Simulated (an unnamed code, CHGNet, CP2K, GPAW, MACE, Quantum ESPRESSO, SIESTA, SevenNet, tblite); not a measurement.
# CP2K on MgAl2C2 (P-3m1) (90 atoms): settings against a plane-wave reference, part 2 of 2

Aim: run MgAl2C2 (P-3m1) (90 atoms) in CP2K and see how near its forces come to a plane-wave reference.

Program: CP2K 2026.2; the method stands at each step. Banners, paths, timers and routine set-up lines are dropped from the logs unmarked, and long logs keep their key lines alone; longer cuts are marked.

So far. Step 2 (PBE, DZVP-UZH, 1200/50 Ry, diagonalisation): Forces lie 14 % from the reference's.

### Step 3. PBE, DZVP-UZH, 600/50 Ry, diagonalisation

Method: Kohn-Sham DFT, PBE, GTH-PBE pseudopotentials, Gaussian and plane waves, DZVP-MOLOPT (UZH set), diagonalisation.

input.inp reads:

```
&GLOBAL
  PROJECT cell
  RUN_TYPE ENERGY_FORCE
  PRINT_LEVEL LOW
&END GLOBAL
&FORCE_EVAL
  METHOD QS
  STRESS_TENSOR ANALYTICAL
  &DFT
    BASIS_SET_FILE_NAME BASIS_MOLOPT_UZH
    POTENTIAL_FILE_NAME POTENTIAL_UZH
    &MGRID
      CUTOFF 600
      REL_CUTOFF 50
      NGRIDS 5
    &END MGRID
    &QS
      EPS_DEFAULT 1.0E-12
    &END QS
    &SCF
      SCF_GUESS ATOMIC
      EPS_SCF 1.0E-06
      MAX_SCF 200
      ADDED_MOS 44
      &DIAGONALIZATION
        ALGORITHM STANDARD
      &END DIAGONALIZATION
      &SMEAR ON
        METHOD FERMI_DIRAC
        ELECTRONIC_TEMPERATURE [K] 580
      &END SMEAR
      &MIXING
        METHOD BROYDEN_MIXING
        ALPHA 0.15
        NBROYDEN 8
      &END MIXING
      &PRINT
        &RESTART OFF
        &END RESTART
      &END PRINT
    &END SCF
    &XC
      &XC_FUNCTIONAL PBE
      &END XC_FUNCTIONAL
    &END XC
    &PRINT
      &MULLIKEN ON
      &END MULLIKEN
      &HIRSHFELD ON
        SHAPE_FUNCTION DENSITY
      &END HIRSHFELD
      &MO ON
        EIGENVALUES T
        OCCUPATION_NUMBERS T
        MO_INDEX_RANGE 205 228
        &EACH
          QS_SCF 0
        &END EACH
        ADD_LAST NUMERIC
      &END MO
    &END PRINT
  &END DFT
  &SUBSYS
    &CELL
      A 10.13100 0.00000 0.00000
      B -5.06550 8.77370 0.00000
      C 0.00000 0.00000 11.63400
    &END CELL
    &TOPOLOGY
      COORD_FILE_NAME structure.xyz
      COORD_FILE_FORMAT XYZ
    &END TOPOLOGY
    &KIND Mg
      BASIS_SET DZVP-MOLOPT-PBE-GTH-q10
      POTENTIAL GTH-PBE-q10
    &END KIND
    &KIND Al
      BASIS_SET DZVP-MOLOPT-PBE-GTH-q3
      POTENTIAL GTH-PBE-q3
    &END KIND
    &KIND C
      BASIS_SET DZVP-MOLOPT-PBE-GTH-q4
      POTENTIAL GTH-PBE-q4
    &END KIND
  &END SUBSYS
  &PRINT
    &FORCES ON
    &END FORCES
    &STRESS_TENSOR ON
    &END STRESS_TENSOR
  &END PRINT
&END FORCE_EVAL
```

structure.xyz reads:

```xyz
90

Mg -5.02766 8.73115 0.01384
Al 0.05896 1.92513 2.14799
Al 1.75352 1.01994 3.69368
C -0.00957 1.89766 4.36054
C 1.61144 1.02266 1.47833
Mg 10.06540 0.05273 5.76779
Al -0.05886 1.97584 7.98372
Al 1.65844 1.00459 9.41796
C 0.00426 1.93267 10.19697
C 1.72723 0.86842 7.37526
Mg 8.44819 2.91313 11.59526
Al -1.65662 4.84256 2.06294
Al -0.01459 3.84499 3.62062
C -1.60637 4.83168 4.32494
C -0.02811 3.85385 1.54907
Mg -1.62066 2.93200 5.86621
Al -1.60546 4.88116 7.99500
Al 0.03070 3.75795 9.42447
C -1.69289 4.95275 9.97569
C -0.02011 3.88052 7.33652
[... 66 atom lines left out ...]
Al 3.37621 7.82711 8.03607
Al 5.05233 6.85437 9.47252
C 3.44667 7.85457 10.00466
C 5.10192 6.85533 7.34745
```

The run is started by

```
> OMP_NUM_THREADS=1 mpirun -np 4 cp2k.psmp -i input.inp > output.txt
```

Numbers of over 12 decimals in the logs are rounded to 6 here.

What it wrote:

```text
CP2K| version string:                                       CP2K version 2026.2
 CP2K| Input file name                                                 input.inp
 GLOBAL| Basis set file name                                    BASIS_MOLOPT_UZH
 GLOBAL| Potential file name                                       POTENTIAL_UZH
[... lines left out ...]
 Number of electrons:                                                        432
[... lines left out ...]
  Step     Update method    Convergence         Total energy    Change
[... lines left out ...]
  *** SCF run converged in    17 steps ***
[... lines left out ...]
  Fermi energy:                                                 0.312610
  Total energy:                                             -1418.709475
  Total energy (extrapolated to T->0):                      -1418.709475
[... lines left out ...]
 MO| E(Fermi):            0.312610 a.u.          8.506546 eV
[... lines left out ...]
 ENERGY| Total FORCE_EVAL ( QS ) energy [hartree]          -1418.709493
[... lines left out ...]
 FORCES|      1 -1.20496670E-02  3.43341682E-03 -2.67727301E-02   2.95594638E-02
 FORCES|      2 -3.23139317E-02 -8.03299633E-03 -3.77150661E-02   5.03104902E-02
 FORCES|      3 -2.39623576E-02 -4.52783475E-03  6.10972288E-02   6.57842476E-02
[...]
FORCES|     89 -2.54971987E-02 -3.46705752E-03 -1.09355922E-02   2.79591632E-02
 FORCES|     90 -9.37023152E-03 -4.08685434E-03  3.63404442E-02   3.77509139E-02
 FORCES| Sum     2.89442481E-02 -9.99606809E-03  8.84518966E-02
 FORCES| Total atomic force                                       9.36025047E-02
 STRESS| Analytical stress tensor [bar]
 STRESS|                        x                   y                   z
 STRESS|      x        5.32266722448E+04  -3.01134695897E+03  -2.50691578217E+03
 STRESS|      y       -3.01134695897E+03   5.54288868725E+04   2.25405265951E+03
 STRESS|      z       -2.50691578217E+03   2.25405265951E+03   5.71354602535E+03
 STRESS| 1/3 Trace                                             3.81230350476E+04
```

Numbers from this run, and their distance from the reference:

| Quantity | Value |
| --- | --- |
| r.m.s. force component | 1.446 eV/Å |
| r.m.s. difference of force components | 364.2 meV/Å |
| longest difference of force vectors | 2190 meV/Å |
| force difference over r.m.s. force | 26.21 % |
| slope of forces against the reference's | 1.007 |
| correlation of force components | 0.9679 |
| gap (highest filled to lowest empty level) | 1.763 eV |
| gap difference | -0.0631 eV |
| pressure | 3.812 GPa |
| pressure difference | 0.161 GPa |
| energy less the same-level run's | -14.53 meV/atom |
| r.m.s. force difference from the same-level run | 386.3 meV/Å |

This is a coarse setting, run to see what it loses.

Against the first run (14 %), the force difference from the reference is 26 %: the grid matters here.

The difference per atom is largest on Mg (1.2 eV/Å on average, against 0.26 on C). The forces add up to 4.8 eV/Å instead of zero, usually a sign of too coarse a grid.

### Step 4. Side by side

Differences are against the plane-wave reference, forces as r.m.s. over components; share is that over the reference's r.m.s. force, slope the least-squares factor from reference forces to these. Total energies of different programs have different zeros and aren't compared.

```
                                                    run  Δ force, r.m.s. (meV/Å)  share (%)  slope  Δ pressure (GPa)  Δ gap (eV)  cores
                                              reference                        -          -      -                 -           -      4
        CP2K PBE, DZVP-UZH, 1200/50 Ry, diagonalisation                      196       14.1  1.007             0.107     -0.0528      2
CP2K PBE, DZVP-UZH, 600/50 Ry, diagonalisation (coarse)                      364       26.2  1.007             0.161     -0.0631      4
```

Rows marked coarse were listed beforehand as settings not expected to be converged; some can still land near the reference.

Mean charges by element (e), by run and scheme:

```
                                            run     scheme     Mg     Al      C
                                      reference     Löwdin  +1.62  +0.63  -1.32
CP2K PBE, DZVP-UZH, 1200/50 Ry, diagonalisation   Mulliken  +0.88  +0.28  -0.72
CP2K PBE, DZVP-UZH, 1200/50 Ry, diagonalisation  Hirshfeld  +0.39  +0.19  -0.38
```

The reference's Löwdin charges lack the electrons that the projection spills, 0.047 e an atom on average.

Within one program, basis, potentials and functional, energies share a zero. Each run against its twin at the usual cutoff or grid and solver:

```
                                           run                                   twin  Δ energy (meV/atom)  Δ force, r.m.s. (meV/Å)
CP2K PBE, DZVP-UZH, 600/50 Ry, diagonalisation  DZVP-UZH, 1200/50 Ry, diagonalisation                -14.5                      386
```

### Step 5. Outcome

| Property | Result |
| --- | --- |
| nearest in forces | CP2K PBE, DZVP-UZH, 1200/50 Ry, diagonalisation, 14 % |

What this shows: The PBE run in local orbitals, coarse settings apart, differs by 14 % (CP2K PBE, DZVP-UZH, 1200/50 Ry, diagonalisation); basis, grid and potentials can all enter. Runs with settings chosen to be coarse differ by 26 % (CP2K PBE, DZVP-UZH, 600/50 Ry, diagonalisation), their programs' other errors included. At the same functional, gaps differ from the reference's 1.83 eV by between -0.06 and -0.05 eV. These are spacings on the run's k-points, which needn't hold the band edges. Charges hang on scheme and program or settings: among these rows the mean for Mg runs from +0.39 to +1.62 e. The reference's stress is far from hydrostatic: its diagonal is 5.5, 6.0, -0.6 GPa, compression counted positive. The published positions, changed by the recipe (random displacements or longer bonds to H), lie far from the minimum at this level of theory. The reference's pressure of 3.7 GPa belongs to a cell and atoms that aren't relaxed at this level. The electronic-structure runs sample only Γ, in a cell whose shortest periodic width is 9 Å.

[Also dropped from logs without a mark: logging warnings of Python, and SIESTA's first energy breakdown and zero terms.]

[Logs are printed without paths, hosts, clocks, repeated set-up lines and the standing remarks that a program may print on its own settings, such as how far it seeks lower states.]

[Hosts, paths, dates, database ids (printed as entryN), source tags and the programs' standing remarks are cut or masked in the printed files.]

[This study's Quantum ESPRESSO runs used version 7.5.]
